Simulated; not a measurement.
# hypothetical CaCo2Bi2: which magnetic order is lowest

A self-consistent run ends on one state, which hangs on the start. Several orders of hypothetical CaCo2Bi2 are therefore started and their energies compared.

Main program and level: unnamed code; PBE; plane-wave spin-polarised DFT, collinear, default PAW files, relaxation of atoms and cell.

Most raw output is cut from this account.

In doubt: couplings from runs with rigid moments are approximate, which bears on exchange couplings and what follows from them.

## (1) The structure

The structure is tetragonal, space group I4/mmm (No. 139). The conventional cell has a = 4.217 Å, b = 4.217 Å, c = 10.619 Å, α = 90.00°, β = 90.00°, γ = 90.00°. Ca has 8 Bi at 3.32 Å and 8 Co at 3.39 Å nearest. Co has 4 Bi at 2.43 Å and 4 Co at 2.98 Å and 4 Ca at 3.39 Å nearest. Bi has 4 Co at 2.43 Å and 1 Bi at 2.90 Å and 4 Ca at 3.32 Å nearest. invented: CaCo2As2 (I4/mmm) with Bi for As. Farther neighbours are not listed.

## (2) Coarse relaxation

Lattice and positions are set free, within the symmetry that the program keeps.

The input, input.yaml:

```yaml
crystal:
  lattice:
    - [-2.108639, 2.108639, 5.309581]
    - [2.108639, -2.108639, 5.309581]
    - [2.108639, 2.108639, -5.309581]
  atoms:
    - { symbol: Ca, position: [0.0, 0.0, 0.0] }
    - { symbol: Co, position: [0.75, 0.25, 0.5], spin: 2.0 }
    - { symbol: Co, position: [0.25, 0.75, 0.5], spin: 2.0 }
    - { symbol: Bi, position: [0.36348384, 0.36348384, 0.0] }
    - { symbol: Bi, position: [0.63651616, 0.63651616, 0.0] }
magnetization:
  spin_polarized: true
kpoints:
  mp_grid: { grid: [8, 8, 8] }
hamiltonian:
  xc: pbe
scf:
  occupations: { method: fermi_dirac, width: 0.1 }
  lower_state_search: "off"
relax:
  adjacent_minimum: "off"
  f_tol: 0.05
  max_steps: 40
  cell: { stress_tol: 0.5 }
```

The run is started by

```sh
> dft run input.yaml --threads 2 --pin off --max-ram 5120MiB --backend cpu --events-out ev --progress --plain --runs-dir out
```

Wall time 1.8 min (2 threads of Arm Neoverse V2, shared host); peak memory 0.72 GiB.

Relaxation path:

```csv
step,energy less that of the first step (eV),largest force component (eV/Å),pressure (GPa),volume (Å³)
1,0.0000,1.1035,19.82,94.43
2,-0.8668,0.5346,5.41,106.56
3,-0.9665,0.1761,1.01,111.34
4,-0.9736,0.1456,-0.23,113.78
5,-0.9764,0.0220,0.00,113.05
6*,-0.9985,0.0270,0.43,113.05
7,-0.9999,0.0044,0.01,113.87
8*,-1.0001,0.0044,0.00,113.87
```

Relaxation steps marked * repeat the geometry before them on a plane-wave basis chosen anew for their cell, so energy and pressure can jump there.

The run keeps the 16 symmetry operations that it works with, so distortions that break them were not tested.

```csv
"conventional cell, symmetrised",before,after,change
a (Å),4.217,4.451,+5.5 %
b (Å),4.217,4.451,+5.5 %
c (Å),10.619,11.497,+8.3 %
volume (Å³/atom),18.89,22.77,+20.6 %
```

The relaxation ends with a largest force component of 0.0044 eV/Å and a pressure of 0.00 GPa.

## (3) Relaxing the structure

This relaxation starts from the cell in which the run before ended, with a plane-wave basis chosen for that cell.

The input, input.yaml:

```yaml
crystal:
  lattice:
    - [-2.22528606, 2.22528606, 5.74872399]
    - [2.22528606, -2.22528606, 5.74872399]
    - [2.22528606, 2.22528606, -5.74872399]
  atoms:
    - { symbol: Ca, position: [0.0, 0.0, 0.0] }
    - { symbol: Co, position: [0.75, 0.25, 0.5], spin: 2.0 }
    - { symbol: Co, position: [0.25, 0.75, 0.5], spin: 2.0 }
    - { symbol: Bi, position: [0.36291416, 0.36291416, 0.0] }
    - { symbol: Bi, position: [0.63708584, 0.63708584, 0.0] }
magnetization:
  spin_polarized: true
kpoints:
  mp_grid: { grid: [12, 12, 12] }
hamiltonian:
  xc: pbe
scf:
  occupations: { method: fermi_dirac, width: 0.1 }
  lower_state_search: "off"
relax:
  adjacent_minimum: "off"
  f_tol: 0.01
  max_steps: 60
  cell: {}
```

The job ended after 3.7 min (2 threads; peak memory 1.2 GiB; 7.2 min of CPU time).

Step by step:

```csv
step,energy less that of the first step (eV),largest force component (eV/Å),pressure (GPa),volume (Å³)
1,0.0000,0.0001,0.01,113.87
2,0.0000,0.0104,0.00,113.90
3,0.0000,0.0195,0.04,113.72
4,-0.0001,0.0010,0.01,113.86
5*,-0.0001,0.0010,0.01,113.86
```

Relaxation steps marked * repeat the geometry before them on a plane-wave basis chosen anew for their cell, so energy and pressure can jump there. Relaxation step 3 was tried and not accepted.

Forces are held to the 16 operations that the run works with; a distortion that breaks them can't arise in this run.

```csv
"conventional cell, symmetrised",before,after,change
a (Å),4.451,4.446,-0.1 %
b (Å),4.451,4.446,-0.1 %
c (Å),11.497,11.520,+0.2 %
volume (Å³/atom),22.77,22.77,-0.0 %
```

The relaxed structure:

```xyz
5
Lattice="-2.2230 2.2230 5.7598 2.2230 -2.2230 5.7598 2.2230 2.2230 -5.7598" Properties=species:S:1:pos:R:3 pbc="T T T"
Ca    0.0000    0.0000    0.0000
Co    0.0000    2.2230    2.8799
Co    2.2230    0.0000    2.8799
Bi    0.0000    0.0000    4.1818
Bi    0.0000    0.0000    7.3378
```

## (4) Run 1 (ferro ++)

The first start has every moment pointing the same way.

input.yaml, the sections that differ from step 3:

```yaml
crystal:
  lattice:
    - [-2.22300924, 2.22300924, 5.75984479]
    - [2.22300924, -2.22300924, 5.75984479]
    - [2.22300924, 2.22300924, -5.75984479]
  atoms:
    - { symbol: Ca, position: [0.0, 0.0, 0.0] }
    - { symbol: Co, position: [0.75, 0.25, 0.5], spin: 2.0 }
    - { symbol: Co, position: [0.25, 0.75, 0.5], spin: 2.0 }
    - { symbol: Bi, position: [0.36301721, 0.36301721, 0.0] }
    - { symbol: Bi, position: [0.63698279, 0.63698279, 0.0] }
checkpoint:
  write: ground.run
  compress: false
  write_wavefunctions: false
  write_every: 100000
# magnetization, kpoints, hamiltonian, scf: as in step 3
# relax: removed
```

The job ended after 69 s (2 threads; peak memory 1.2 GiB; 2.2 min of CPU time).

Site moment by atom:

```csv
atom,site moment (μB)
Ca1,0.009
Co2,0.842
Co3,0.842
Bi4,-0.004
Bi5,-0.004
```

The run ends ferromagnetic, with moments up to 0.842 μB.

## (5) Start 2: antiferro q=(0,0,1/2) +−−+

Wavevectors q are in fractions of the reciprocal vectors of the first cell as typed.

Now an order with opposed moments, at the same cutoff and smearing.

The cell is doubled to 10 atoms to hold this order.

input.yaml, the sections that differ from step 4:

```yaml
crystal:
  lattice:
    - [-2.22300924, 2.22300924, 5.75984479]
    - [2.22300924, -2.22300924, 5.75984479]
    - [4.44601848, 4.44601848, -11.51968958]
  atoms:
    - { symbol: Ca, position: [0.0, 0.0, 0.0] }
    - { symbol: Ca, position: [0.0, 0.0, 0.5] }
    - { symbol: Co, position: [0.75, 0.25, 0.25], spin: 2.0 }
    - { symbol: Co, position: [0.75, 0.25, 0.75], spin: -2.0 }
    - { symbol: Co, position: [0.25, 0.75, 0.25], spin: -2.0 }
    - { symbol: Co, position: [0.25, 0.75, 0.75], spin: 2.0 }
    - { symbol: Bi, position: [0.36301721, 0.36301721, 0.0] }
    - { symbol: Bi, position: [0.36301721, 0.36301721, 0.5] }
    - { symbol: Bi, position: [0.63698279, 0.63698279, 0.0] }
    - { symbol: Bi, position: [0.63698279, 0.63698279, 0.5] }
kpoints:
  mp_grid: { grid: [12, 12, 6] }
# magnetization, hamiltonian, scf, checkpoint: as in step 4
```

Wall time 2.6 min (2 threads); peak memory 3.2 GiB.

Site moment by atom:

```csv
atom,site moment (μB)
Ca1,0.000
Ca2,0.000
Co3,0.825
Co4,-0.825
Co5,-0.825
Co6,0.825
Bi7,0.000
Bi8,0.000
Bi9,0.000
Bi10,0.000
```

The run ends antiferromagnetic, with moments up to 0.825 μB, 9.64 meV an atom above the first run in free energy.

## (6) Run 3 (antiferro q=(0,0,1/2) +−+−)

The density is converged from the given moments; the state reached depends on that start.

The cell is doubled to 10 atoms to hold this order.

input.yaml: that of step 5 with these lines changed.

```diff
@@ -10,4 +10,4 @@
     - { symbol: Co, position: [0.75, 0.25, 0.75], spin: -2.0 }
-    - { symbol: Co, position: [0.25, 0.75, 0.25], spin: -2.0 }
-    - { symbol: Co, position: [0.25, 0.75, 0.75], spin: 2.0 }
+    - { symbol: Co, position: [0.25, 0.75, 0.25], spin: 2.0 }
+    - { symbol: Co, position: [0.25, 0.75, 0.75], spin: -2.0 }
     - { symbol: Bi, position: [0.36301721, 0.36301721, 0.0] }
```

The job ended after 2.6 min (2 threads; peak memory 3.2 GiB).

Site moment by atom:

```csv
atom,site moment (μB)
Ca1,0.000
Ca2,0.000
Co3,0.835
Co4,-0.835
Co5,0.835
Co6,-0.835
Bi7,0.000
Bi8,0.000
Bi9,0.000
Bi10,0.000
```

The run ends antiferromagnetic, with moments up to 0.835 μB, 9.49 meV an atom above the first run in free energy.

## (7) Order 4, typed as antiferro +−

input.yaml, the sections that differ from step 6:

```yaml
crystal:
  lattice:
    - [-2.22300924, 2.22300924, 5.75984479]
    - [2.22300924, -2.22300924, 5.75984479]
    - [2.22300924, 2.22300924, -5.75984479]
  atoms:
    - { symbol: Ca, position: [0.0, 0.0, 0.0] }
    - { symbol: Co, position: [0.75, 0.25, 0.5], spin: 2.0 }
    - { symbol: Co, position: [0.25, 0.75, 0.5], spin: -2.0 }
    - { symbol: Bi, position: [0.36301721, 0.36301721, 0.0] }
    - { symbol: Bi, position: [0.63698279, 0.63698279, 0.0] }
kpoints:
  mp_grid: { grid: [12, 12, 12] }
# magnetization, hamiltonian, scf, checkpoint: as in step 6
```

Elapsed: 4.3 min, on 2 threads; peak memory 1.2 GiB.

Residual by cycle:

cycle, log10 residual and a bar from the least value:
```
        1        1.0 ##############################
        5       -1.4 ######################
        9       -2.4 ###################
       12       -3.0 ################
       16       -2.1 ####################
       20       -1.5 #####################
       24       -3.6 ###############
       28       -2.9 #################
       32       -3.6 ###############
       35       -4.5 ############
       39       -6.9 ####
       43       -8.0
```

The run was cut off at its time limit.

After 43 cycles the residual stands at 9.5e-9.

The program's message: “Error: SIGTERM received: cancelled by the caller after 43 completed SCF iterations”

## (8) The states side by side

Lowest of the starts tried; no proof of the ground state. Ranking, by row:

```csv
typed order,final state,order kept,energy over the lowest (meV an atom),energy (meV a magnetic atom),largest moment (μB),net moment (μB a cell),atoms
ferro ++,ferromagnetic,yes,0,0,0.842,1.641,5
"antiferro q=(0,0,1/2) +-+-",antiferromagnetic,yes,9.491,23.73,0.835,0,10
"antiferro q=(0,0,1/2) +--+",antiferromagnetic,yes,9.644,24.11,0.825,0,10
```

## (9) Do the couplings give these energies?

Couplings from a run on the lowest state (rigid moments), for some of the shells:

```csv
pair,distance (Å),mean J (meV),range within the shell (meV)
Co–Co,3.14,6.18,0
Co–Co,4.45,-0.718,0
Co–Co,5.76,0.249,0
Co–Co,6.29,1.38,0
Co–Co,6.56,0.0791,0
Co–Co,7.03,-0.159,0
Co–Co,7.28,0.0992,0.34
Co–Co,8.53,0.115,0
```

With E = −Σ J e·e over ordered pairs, summed pair by pair out to 11.52 Å, the orders cost (meV a magnetic atom):

```csv
typed order,self-consistent,from the couplings
ferro ++,0.0,0.0
"antiferro q=(0,0,1/2) +-+-",23.7,20.8
"antiferro q=(0,0,1/2) +--+",24.1,21.7
```

## (10) What came out

```json
{
  "lowest state found": "ferromagnetic (typed ferro ++)",
  "largest site moment in that state": "0.842 μB",
  "net moment a cell in that state": "1.64 μB",
  "next state": "antiferromagnetic, 23.7 meV a magnetic atom higher"
}
```

In words: Of the runs that finished, the ferromagnetic state from the start «ferro ++» lies lowest, with moments up to 0.842 μB, 24 meV a magnetic atom below the next, an antiferromagnetic state. The moments on Co change by no more than 3 % between the orders, so they keep their size. The couplings rank the orders as the self-consistent runs do; the largest miss is 2.90 meV, on an order at 23.7 meV. Not in the ranking, since the run did not finish: «antiferro +−». These are free energies at a smearing of 0.1 eV. Over both relaxations the volume changed by +20.6 %. The shortest Co–Co distance went from 2.98 to 3.14 Å.

**Limits.** Only free energies at a smearing of 0.1 eV are compared; with states at the Fermi level the differences shift at zero width. Only the starts of this study were tried, which is no proof of the ground state: further patterns and wavevectors are not in the ranking. The program's own search for lower states was off in the run that this rests on. The compound is invented; its stability against other structures was not tested.

[Logs and program files are shortened in this print: banners, set-up blocks, solver, clock and traceback lines can be left out without a mark of their own.]

[Logs are printed without paths, hosts, clocks, repeated set-up lines and the standing remarks that a program may print on its own settings, such as how far it seeks lower states.]

[Hosts, paths, dates, database ids (printed as entryN), source tags and the programs' standing remarks are cut or masked in the printed files.]

[Where a cell is said to come from a database of computed structures, the database is the Materials Project.]
